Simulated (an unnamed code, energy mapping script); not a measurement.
# MnSe: exchange couplings from total energies

How strongly do the moments of MnSe couple under PBE0? The plan is to run several orders and fit a Heisenberg model.

Main program and level: unnamed code; PBE0; plane waves, collinear spin, no spin–orbit coupling.

The database entry behind the starting cell is an old determination (1938), so it need not match the best structure at ambient conditions.

### Step 1. The structure

It takes space group F-43m (No. 216, cubic). Conventional cell: a = 5.820 Å, b = 5.820 Å, c = 5.820 Å, α = 90.00°, β = 90.00°, γ = 90.00°. Nearest to Mn lie 4 Se at 2.52 Å. Nearest to Se lie 4 Mn at 2.52 Å. Farther neighbours and most contacts between anions are not listed.

A hybrid functional removes part of the self-interaction of all shells with no element-specific parameter, at many times the cost.

### Step 2. Run 1 (parallel; cell A, 4 atoms)

The parallel order is the zero of energy for this cell and mesh.

File input.yaml:

```yaml
crystal:
  lattice:
    - [0.0, -2.91, -2.91]
    - [-2.91, 0.0, -2.91]
    - [2.91, 2.91, -5.82]
  atoms:
    - { symbol: Mn, position: [0.5, 0.5, 0.5], spin: 4.5 }
    - { symbol: Mn, position: [0.0, 0.0, 0.0], spin: 4.5 }
    - { symbol: Se, position: [0.125, 0.125, 0.625] }
    - { symbol: Se, position: [0.625, 0.625, 0.125] }
magnetization:
  spin_polarized: true
kpoints:
  mp_grid: { grid: [6, 6, 6] }
hamiltonian:
  xc: pbe0
scf:
  occupations: { method: fermi_dirac, width: 0.05 }
output:
  eigenvalues: true
```

Started as:

```
$ dft run input.yaml --threads 4 --pin off --max-ram 8192MiB --backend cpu --events-out ev --progress --plain --runs-dir out
```

Numbers of over 12 decimals in the logs are rounded to 6 here.

The log of the run:

```text
Engine: dft, aarch64-unknown-linux-gnu
Pseudopotentials: kind: paw
Pseudopotential: Mn, paw, valence charge 15, recommended cutoff 420 eV (normal), Mn.paw
Pseudopotential: Se, paw, valence charge 16, recommended cutoff 420 eV (normal), Se.paw
Functional definition: PBE0
  parameter a = 0.25
  parameter kappa = 0.804
  parameter beta = 0.066725
  exchange = (1 - a)*pbe_x(kappa = kappa, mu = beta*pi^2/3) + a*exact_x
  correlation = pbe_c(beta = beta)
Crystal: 4 atoms, lattice volume = 98.569 Å³
Basis set: ecut = 420 eV, 1901 PW (Γ)
Bands: 43, of which v1, the nominal top of the filled ones, is band 31 counted from 1 (30 counted from 0)
Symmetry: 12 space group operations
Space group: F-43m (ITA 216), of the structure as read, at distance tolerance 4.6e-5 Å
Magnetic group: BNS 216.74 (UNI 1576), of the structure as read, at distance tolerance 4.6e-5 Å
k-points: 32 of 216 (time reversal used)
Non-local potential: Mn, projectors of the file, l = 0: 3, l = 1: 2, l = 2: 3, l = 3: 1
Non-local potential: Se, projectors of the file, l = 0: 2, l = 1: 2, l = 2: 3, l = 3: 1
PAW form: soft (Blöchl's): semilocal exchange-correlation on the pseudo side does not see the compensation charge
PAW frozen core: Mn, regenerated for the run's functional, and the local potential with it (the file was generated under x = pbe(κ = 0.804, μ = 0.219515), c = pbe(β = 0.066725))
PAW frozen core: Se, regenerated for the run's functional, and the local potential with it (the file was generated under x = pbe(κ = 0.804, μ = 0.219515), c = pbe(β = 0.066725))
PAW one-centre angular grid: Mn, 590 points (default); XC on 64 Gauss nodes
PAW one-centre angular grid: Se, 590 points (default); XC on 64 Gauss nodes
Initial density: superposition of atomic densities (chi_scale 0.1, normalization cell, long waves kept (reshape's long-wave potential 0.00 eV rms))
Starting moments: Σ|m| = 9 μB on 2 of 4 sites
Initial wavefunctions: pseudopotential atomic-orbital guess
Functional: x = pbe(κ = 0.804, μ = 0.219515), c = pbe(β = 0.066725), warm-up for x = 0.75 pbe(κ = 0.804, μ = 0.219515) + 0.25 exact, c = pbe(β = 0.066725)
SCF iter   1: F=—  HF=-18745.720081 eV  |F-HF|=—  |Δ(HF+E_count)|=         —  Δρ=2.72e-1 (↑6.95e-2 ↓2.72e-1)  dr2=1.22e2  dr2_m=1.15e1  M=3.677 μB ∫|m|=4.636 μB  β_m=0.30  ethr=1.00e-1  ⟨swp⟩=7.1  Hψ=7721  notcnv=0
preconditioner: auto → Kerker (q_TF=auto, 2.525 Å⁻¹)  [metal: Δε(μ)=0.013 eV  Ē_g=8.969 eV  σ=0.050 eV  W_gap=0.07  n_scr=28 (ndim 8)  ℏωp=19.1 eV  f_vac=0.037  D(μ)=12.57/eV (n_scr^D=178)]
spin=Collinear: Kerker preconditioning applied to the charge; magnetization (m = ρ↑ − ρ↓) channel mixes plain (no charge-response kernel on spin).
iter 2 solved again at ethr=6.44e-3 eV; its pass at ethr=1.00e-1 eV (dr2=4.00e0 eV) is discarded
SCF iter   2: F=—  HF=-18737.582376 eV  |F-HF|=—  |Δ(HF+E_count)|=    8.14e0  Δρ=5.54e-2 (↑4.20e-2 ↓5.54e-2)  dr2=3.99e0  dr2_m=4.83e-1  M=9.110 μB ∫|m|=9.111 μB  β_m=1.00  ethr=6.44e-3  ⟨swp⟩=3.1  Hψ=12011  notcnv=0
SCF iter   3: F=—  HF=-18736.967633 eV  |F-HF|=—  |Δ(HF+E_count)|=   6.15e-1  Δρ=3.06e-2 (↑1.66e-2 ↓3.06e-2)  dr2=9.73e-1  dr2_m=1.20e-1  M=9.524 μB ∫|m|=9.527 μB  β_m=1.00  ethr=6.43e-3  ⟨swp⟩=3.3  Hψ=6549  notcnv=0  defer=2
SCF iter   4: F=—  HF=-18736.933926 eV  |F-HF|=—  |Δ(HF+E_count)|=   3.37e-2  Δρ=1.73e-2 (↑1.73e-2 ↓7.77e-3)  dr2=5.63e-1  dr2_m=3.30e-2  M=9.492 μB ∫|m|=9.499 μB  β_m=0.30  ethr=1.57e-3  ⟨swp⟩=4.1  Hψ=8028  notcnv=0  defer=2
Mixer restart at iter 4: flushing history
spin-set hold released at iteration 4 (site moments contracting): the magnetisation degrees of freedom join the quasi-Newton model from the next iteration; the mixer history was flushed
SCF iter   5: F=—  HF=-18736.956779 eV  |F-HF|=—  |Δ(HF+E_count)|=   2.29e-2  Δρ=8.12e-3 (↑8.12e-3 ↓5.81e-3)  dr2=1.07e-1  dr2_m=2.37e-2  M=9.608 μB ∫|m|=9.613 μB  β_m=0.46  ethr=9.07e-4  ⟨swp⟩=3.5  Hψ=6150  notcnv=0
SCF iter   6: F=—  HF=-18737.083859 eV  |F-HF|=—  |Δ(HF+E_count)|=   1.27e-1  Δρ=4.48e-3 (↑4.48e-3 ↓4.29e-3)  dr2=4.04e-2  dr2_m=1.07e-2  M=9.691 μB ∫|m|=9.696 μB  β_m=0.62  ethr=1.73e-4  ⟨swp⟩=3.5  Hψ=6051  notcnv=0
SCF iter   7: F=—  HF=-18737.109032 eV  |F-HF|=—  |Δ(HF+E_count)|=   2.52e-2  Δρ=1.26e-3 (↑1.11e-3 ↓1.26e-3)  dr2=8.02e-3  dr2_m=3.94e-4  M=9.759 μB ∫|m|=9.764 μB  β_m=0.81  ethr=6.52e-5  ⟨swp⟩=3.3  Hψ=6179  notcnv=0  defer=1
SCF iter   8: F=—  HF=-18737.113082 eV  |F-HF|=—  |Δ(HF+E_count)|=   4.05e-3  Δρ=5.64e-4 (↑4.57e-4 ↓5.64e-4)  dr2=1.55e-3  dr2_m=5.19e-5  M=9.758 μB ∫|m|=9.763 μB  β_m=0.91  ethr=1.29e-5  ⟨swp⟩=3.2  Hψ=6210  notcnv=0  defer=4
[...]
SCF 1 converged in 17 iterations: F = -18737.114718 eV  dr2 = 5.92e-11
  greatest PAW one-centre occupation: 1.003 electrons in one spin orbital (limit 2), on the Mn atom at site 1 (counted from 0), in its partial waves of l = 1
Initial density: handed on by an earlier stage of this run
Starting moments: Σ|m| = 9 μB on 2 of 4 sites; this step starts from the density that it was given
Initial wavefunctions: those handed on with the density
Functional: x = 0.75 pbe(κ = 0.804, μ = 0.219515) + 0.25 exact, c = pbe(β = 0.066725)
Frozen-core exchange: fock
[...]
preconditioner: auto → none  [insulator: Δε(μ)=1.296 eV  Ē_g=11.877 eV  σ=0.050 eV  W_gap=1.00  n_scr=28 (ndim 8)  ℏωp=19.1 eV  f_vac=0.124  D(μ)=0.00/eV (n_scr^D=0)]
[...]
SCF 2 converged in 6 iterations: F = -18741.194415 eV  dr2 = 9.28e-8
  greatest PAW one-centre occupation: 1.005 electrons in one spin orbital (limit 2), on the Mn atom at site 1 (counted from 0), in its partial waves of l = 1
hybrid outer 1: dexx = +1.224e-1 eV, tail = 1.14e-1 eV
Frozen-core exchange: fock
[...]
preconditioner: auto → none  [insulator: Δε(μ)=2.214 eV  Ē_g=11.993 eV  σ=0.050 eV  W_gap=1.00  n_scr=28 (ndim 8)  ℏωp=19.1 eV  f_vac=0.132  D(μ)=0.00/eV (n_scr^D=0)]
[...]
SCF 3 stopped early in 4 iterations: F = -18741.341050 eV  dr2 = 2.22e-4
hybrid outer 2: dexx = +6.739e-3 eV, tail = 1.74e-3 eV, Δε = 6.05e-1 eV (about 1.24e-1 eV left of the loop's levels)
Frozen-core exchange: fock
SCF iter   1: F=—  HF=-18741.340023 eV  |F-HF|=—  |Δ(HF+E_count)|=         —  Δρ=1.53e-4 (↑1.43e-4 ↓1.53e-4)  dr2=5.36e-5  dr2_m=1.66e-5  M=10.000 μB ∫|m|=10.002 μB  β_m=0.30  ethr=1.30e-5  ⟨swp⟩=2.3  Hψ=5527  notcnv=0
preconditioner: auto → none  [insulator: Δε(μ)=2.218 eV  Ē_g=12.011 eV  σ=0.050 eV  W_gap=1.00  n_scr=28 (ndim 8)  ℏωp=19.1 eV  f_vac=0.134  D(μ)=0.00/eV (n_scr^D=0)]
SCF iter   2: F=—  HF=-18741.340024 eV  |F-HF|=—  |Δ(HF+E_count)|=   1.12e-6  Δρ=4.64e-5 (↑4.64e-5 ↓4.14e-5)  dr2=3.89e-5  dr2_m=1.02e-6  M=10.000 μB ∫|m|=10.002 μB  β_m=0.61  ethr=2.83e-8  ⟨swp⟩=4.0  Hψ=6517  notcnv=0
SCF iter   3: F=—  HF=-18741.340025 eV  |F-HF|=—  |Δ(HF+E_count)|=   6.67e-7  Δρ=3.20e-5 (↑3.20e-5 ↓1.38e-5)  dr2=3.69e-5  dr2_m=3.36e-7  M=10.000 μB ∫|m|=10.002 μB  β_m=0.71  ethr=4.62e-9  ⟨swp⟩=3.2  Hψ=5573  notcnv=0  defer=2
SCF iter   4: F=—  HF=-18741.341367 eV  |F-HF|=—  |Δ(HF+E_count)|=   1.34e-3  Δρ=3.64e-5 (↑2.98e-5 ↓3.64e-5)  dr2=5.89e-7  dr2_m=8.61e-7  M=10.000 μB ∫|m|=10.002 μB  β_m=0.71  ethr=1.29e-9  ⟨swp⟩=4.2  Hψ=9133  notcnv=0
SCF iter   5: F=—  HF=-18741.341367 eV  |F-HF|=—  |Δ(HF+E_count)|=   1.79e-7  Δρ=9.21e-6 (↑9.21e-6 ↓7.02e-6)  dr2=4.72e-7  dr2_m=4.27e-8  M=10.000 μB ∫|m|=10.002 μB  β_m=0.82  ethr=3.43e-10  ⟨swp⟩=3.0  Hψ=5926  notcnv=0
SCF iter   6: F=—  HF=-18741.341367 eV  |F-HF|=—  |Δ(HF+E_count)|=   1.86e-8  Δρ=4.39e-6 (↑4.39e-6 ↓1.44e-6)  dr2=4.28e-7  dr2_m=4.18e-9  M=10.000 μB ∫|m|=10.002 μB  β_m=0.81  ethr=1.16e-10  ⟨swp⟩=3.0  Hψ=5264  notcnv=0
SCF iter   7: F=-18741.341370 eV  HF=-18741.341370 eV  |F-HF|=1.92e-9  |Δ(HF+E_count)|=   2.73e-6  Δρ=1.03e-5 (↑1.03e-5 ↓7.62e-6)  dr2=3.34e-8  dr2_m=6.68e-8  M=10.000 μB ∫|m|=10.002 μB  ethr=3.42e-11  ⟨swp⟩=5.0  Hψ=9336  notcnv=0
SCF 4 converged in 7 iterations: F = -18741.341370 eV  dr2 = 3.34e-8
hybrid outer 3: dexx = +3.131e-5 eV, tail = 5.27e-7 eV, magnetization grown 1.0121 times (not accepted), Δε = 1.69e-2 eV (about 8.78e-4 eV left of the loop's levels)
Frozen-core exchange: fock
SCF iter   1: F=—  HF=-18741.341370 eV  |F-HF|=—  |Δ(HF+E_count)|=         —  Δρ=1.23e-5 (↑1.23e-5 ↓9.47e-6)  dr2=1.75e-8  dr2_m=9.92e-8  M=10.000 μB ∫|m|=10.002 μB  β_m=0.30  ethr=4.25e-9  ⟨swp⟩=4.7  Hψ=5776  notcnv=0
preconditioner: auto → none  [insulator: Δε(μ)=2.217 eV  Ē_g=12.013 eV  σ=0.050 eV  W_gap=1.00  n_scr=28 (ndim 8)  ℏωp=19.1 eV  f_vac=0.134  D(μ)=0.00/eV (n_scr^D=0)]
iter 2 solved again at ethr=1.45e-12 eV; its pass at ethr=2.64e-11 eV (dr2=9.00e-10 eV) is discarded
SCF iter   2: F=-18741.341370 eV  HF=-18741.341370 eV  |F-HF|=6.58e-10  |Δ(HF+E_count)|=   2.28e-8  Δρ=1.38e-6 (↑1.38e-6 ↓1.35e-6)  dr2=2.95e-9  dr2_m=1.23e-9  M=10.000 μB ∫|m|=10.002 μB  ethr=1.55e-12 (applied; sched 1.45e-12)  ⟨swp⟩=3.1  Hψ=12581  notcnv=0
SCF 5 converged in 2 iterations: F = -18741.341370 eV  dr2 = 2.95e-9
hybrid outer 4: dexx = +9.263e-9 eV, tail = 1.08e-8 eV, Δε = 3.16e-4 eV (about 1.08e-4 eV left of the loop's levels)
this state was not tested for a lower state beside it, because the functional holds exact exchange (a hybrid, or Hartree-Fock), whose exchange loop this test does not read (fock_operator); the stability check (scf.self_checks: high) cannot read this state: a pseudopotential is PAW: the check reads norm-conserving sets alone
hybrid SCF converged: 4 outer / 19 inner (+17 warm-up), last move |dexx| = 9.26e-9 eV, tail = 1.08e-8 eV
Magnetization: 10.0000 μB (36.0000 up, 26.0000 down)
Absolute magnetization: 10.0001 μB (∫|ρ↑−ρ↓|, with the PAW one-centre terms)
Spin contamination: 0.0282 ħ² per cell (⟨S²⟩ above its minimum at these occupations)
Per-site moments (μB) at R_I (Å): [(4.431785, 1.039555), (4.431785, 1.039555), (0.051487, 1.039555), (0.051487, 1.039555)]
Free energy (F): -18741.341370 eV
Frozen-core exchange: fock
Harris-Foulkes:  -18741.341370 eV  (|F-HF|=6.58e-10)
Internal energy: -18741.341370 eV  (E = F + TS)
E sigma→0 (E₀):  -18741.341370 eV
Fermi energy:    8.474092 eV
--- Per-component energies (eV) ---
  E_band       = -1676.451859
  E_kinetic    = 834.555760
  E_local      = -10268.726662  (includes V_loc(G=0)·N_el)
  E_nonlocal   = -685.003342
  E_hartree    = 4658.554892
  E_xc         = -331.399176
  E_vxc        = -370.083829  (∫ρ·V_xc dr)
  E_exx        = -296.601615  (= α·E_x^exact, valence–valence)
  E_paw        = -6241.429023  (= ΣΔE_a)
  E_vpaw       = 88.899760  (= ΣTr[D̂ρ^β])
  E_aug_tail   = -0.001282  (compensation charges beyond the density's cutoff)
  E_ewald      = -6408.703058
  E_core_change = -2.587866  (= ΣΔE_core)
  E_smearing   = -0.000000  (= −TS)
  E_closure    = -0.000000  (closes the sum)
  Σ components = -18741.341370   (vs F -18741.341370, Δ=0.00e0)
--- Band table (eV; the first three rows and the last of 64) ---
  k-point 0 ↑: bands = [... 27 lower, 2.3497, 2.4143, 2.4143, 2.6418, 6.2386, 6.2386, 7.3674, 7.3674, ... 8 higher]
  k-point 1 ↑: bands = [... 27 lower, 2.3469, 2.4004, 2.4004, 2.9356, 6.3091, 6.3091, 6.7714, 7.2819, ... 8 higher]
  k-point 2 ↑: bands = [... 27 lower, 2.3430, 2.3710, 2.3710, 3.6527, 5.6967, 6.5029, 6.5029, 7.0592, ... 8 higher]
  k-point 31 ↓: bands = [... 27 lower, 10.1752, 10.9739, 10.9739, 11.3563, 11.3563, 12.0849, 12.0849, 12.3969, ... 8 higher]
```

Wall time 3.2 min (4 threads of Arm Neoverse V1, shared host); peak memory 4.3 GiB.

Spin moment in the sphere by atom:

```
atom  spin moment in the sphere (μB)
 Mn1                            4.43
 Mn2                            4.43
 Se3                            0.05
 Se4                            0.05
```

The run ends ferromagnetic.

### Step 3. Run 2 (compensated +−; cell A, 4 atoms)

This order reverses 6 of the 12 neighbours at 4.12 Å and 6 of the 6 neighbours at 5.82 Å, counted for an average magnetic atom.

input.yaml: that of step 2 with these lines changed.

```diff
@@ -7,3 +7,3 @@
     - { symbol: Mn, position: [0.5, 0.5, 0.5], spin: 4.5 }
-    - { symbol: Mn, position: [0.0, 0.0, 0.0], spin: 4.5 }
+    - { symbol: Mn, position: [0.0, 0.0, 0.0], spin: -4.5 }
     - { symbol: Se, position: [0.125, 0.125, 0.625] }
```

The log of the run:

```text
[...]
Crystal: 4 atoms, lattice volume = 98.569 Å³
Basis set: ecut = 420 eV, 1901 PW (Γ)
Bands: 43, of which v1, the nominal top of the filled ones, is band 31 counted from 1 (30 counted from 0)
Symmetry: 6 space group operations
[...]
k-points: 32 of 216 (time reversal used)
[...]
Starting moments: Σ|m| = 9 μB on 2 of 4 sites
Starting magnetic order: antiferromagnet; a translation exchanges its spin sublattices: spin-degenerate at every k-point
[...]
the translation (0.5, 0.5, 0.5) carries every atom to within crystal.symmetry.tolerance of an atom of its element with the starting moment reversed, but both spin channels are solved: under a hybrid functional one channel is solved only on norm-conserving pseudopotentials (hamiltonian.pseudopotentials.kind)
SCF iter   1: F=—  HF=-18746.023582 eV  |F-HF|=—  |Δ(HF+E_count)|=         —  Δρ=1.92e-1 (↑1.92e-1 ↓1.92e-1)  dr2=1.16e2  dr2_m=1.03e1  M=0.000 μB ∫|m|=4.659 μB  β_m=0.30  ethr=1.00e-1  ⟨swp⟩=7.0  Hψ=7824  notcnv=0
[...]
SCF iter  10: F=-18737.511850 eV  HF=-18737.511852 eV  |F-HF|=2.59e-6  |Δ(HF+E_count)|=   4.32e-5  Δρ=5.63e-5 (↑1.95e-5 ↓5.63e-5)  dr2=3.31e-6  dr2_m=9.16e-7  M=0.000 μB ∫|m|=9.170 μB  ethr=1.79e-7  ⟨swp⟩=3.4  Hψ=5416  notcnv=0
SCF 1 stopped early in 10 iterations: F = -18737.511850 eV  dr2 = 3.31e-6
[...]
Frozen-core exchange: fock
SCF iter   1: F=—  HF=-18741.346775 eV  |F-HF|=—  |Δ(HF+E_count)|=         —  Δρ=1.40e-2 (↑1.40e-2 ↓1.40e-2)  dr2=1.10e-1  dr2_m=1.69e-1  M=0.000 μB ∫|m|=9.559 μB  β_m=0.30  ethr=5.34e-8  ⟨swp⟩=10.5  Hψ=16166  notcnv=0
[...]
SCF iter   5: F=-18741.508593 eV  HF=-18741.508639 eV  |F-HF|=4.65e-5  |Δ(HF+E_count)|=   3.25e-4  Δρ=9.99e-5 (↑9.99e-5 ↓9.99e-5)  dr2=5.00e-5  dr2_m=6.12e-7  M=0.000 μB ∫|m|=9.665 μB  ethr=5.34e-8  ⟨swp⟩=4.0  Hψ=9104  notcnv=0
SCF 2 stopped early in 5 iterations: F = -18741.508593 eV  dr2 = 5.00e-5
[...]
hybrid outer 1: dexx = +2.222e-1 eV, tail = 1.07e-3 eV
Frozen-core exchange: fock
SCF iter   1: F=—  HF=-18741.509547 eV  |F-HF|=—  |Δ(HF+E_count)|=         —  Δρ=1.23e-4 (↑1.23e-4 ↓9.65e-5)  dr2=1.18e-5  dr2_m=6.68e-6  M=0.000 μB ∫|m|=9.665 μB  β_m=0.30  ethr=8.63e-6  ⟨swp⟩=2.9  Hψ=5578  notcnv=0
[...]
SCF iter   6: F=-18741.509576 eV  HF=-18741.509576 eV  |F-HF|=1.97e-9  |Δ(HF+E_count)|=   3.48e-8  Δρ=1.66e-6 (↑1.66e-6 ↓1.20e-6)  dr2=3.35e-9  dr2_m=1.36e-9  M=0.000 μB ∫|m|=9.664 μB  ethr=1.79e-10  ⟨swp⟩=4.1  Hψ=5992  notcnv=0  defer=22
SCF 3 converged in 6 iterations: F = -18741.509576 eV  dr2 = 3.35e-9
[...]
Magnetization: 0.0000 μB (31.0000 up, 31.0000 down)
Absolute magnetization: 9.6675 μB (∫|ρ↑−ρ↓|, with the PAW one-centre terms)
[...]
Per-site moments (μB) at R_I (Å): [(4.370498, 1.039555), (-4.370498, 1.039555), (0.023477, 1.039555), (-0.023479, 1.039555)]
Free energy (F): -18741.509578 eV
Frozen-core exchange: fock
[...]
Internal energy: -18741.509578 eV  (E = F + TS)
E sigma→0 (E₀):  -18741.509578 eV
Fermi energy:    8.420147 eV
[...]
--- Band table (eV; the first three rows and the last of 64) ---
  k-point 0 ↑: bands = [... 27 lower, 4.5863, 5.9049, 6.7065, 6.7065, 10.0333, 11.2852, 11.2852, 11.7895, ... 8 higher]
  k-point 1 ↑: bands = [... 27 lower, 4.5787, 5.6642, 6.7048, 6.7048, 10.3212, 11.2966, 11.2966, 11.8162, ... 8 higher]
  k-point 2 ↑: bands = [... 27 lower, 4.5635, 5.1922, 6.7017, 6.7017, 10.9264, 11.3183, 11.3183, 11.8556, ... 8 higher]
  k-point 31 ↓: bands = [... 27 lower, 3.5514, 4.1159, 4.7420, 4.9583, 10.3685, 10.8864, 11.3763, 11.5627, ... 8 higher]
```

Wall time 2.4 min (4 threads); peak memory 4.2 GiB; 9.3 min of CPU time.

Spin moment in the sphere by atom:

| atom | spin moment in the sphere (μB) |
| --- | --- |
| Mn1 | 4.37 |
| Mn2 | -4.37 |
| Se3 | 0.02 |
| Se4 | -0.02 |

The run ends antiferromagnetic, 84.10 meV a magnetic atom below the parallel order of its cell.

(Part 1 of 2 ends here.)

[Logs and program files are shortened in this print: banners, set-up blocks, solver, clock and traceback lines can be left out without a mark of their own.]

[Logs are printed without paths, hosts, clocks, repeated set-up lines and the standing remarks that a program may print on its own settings, such as how far it seeks lower states.]

[Hosts, paths, dates, database ids (printed as entryN), source tags and the programs' standing remarks are cut or masked in the printed files.]

[Where a cell is said to come from a database of computed structures, the database is the Materials Project.]
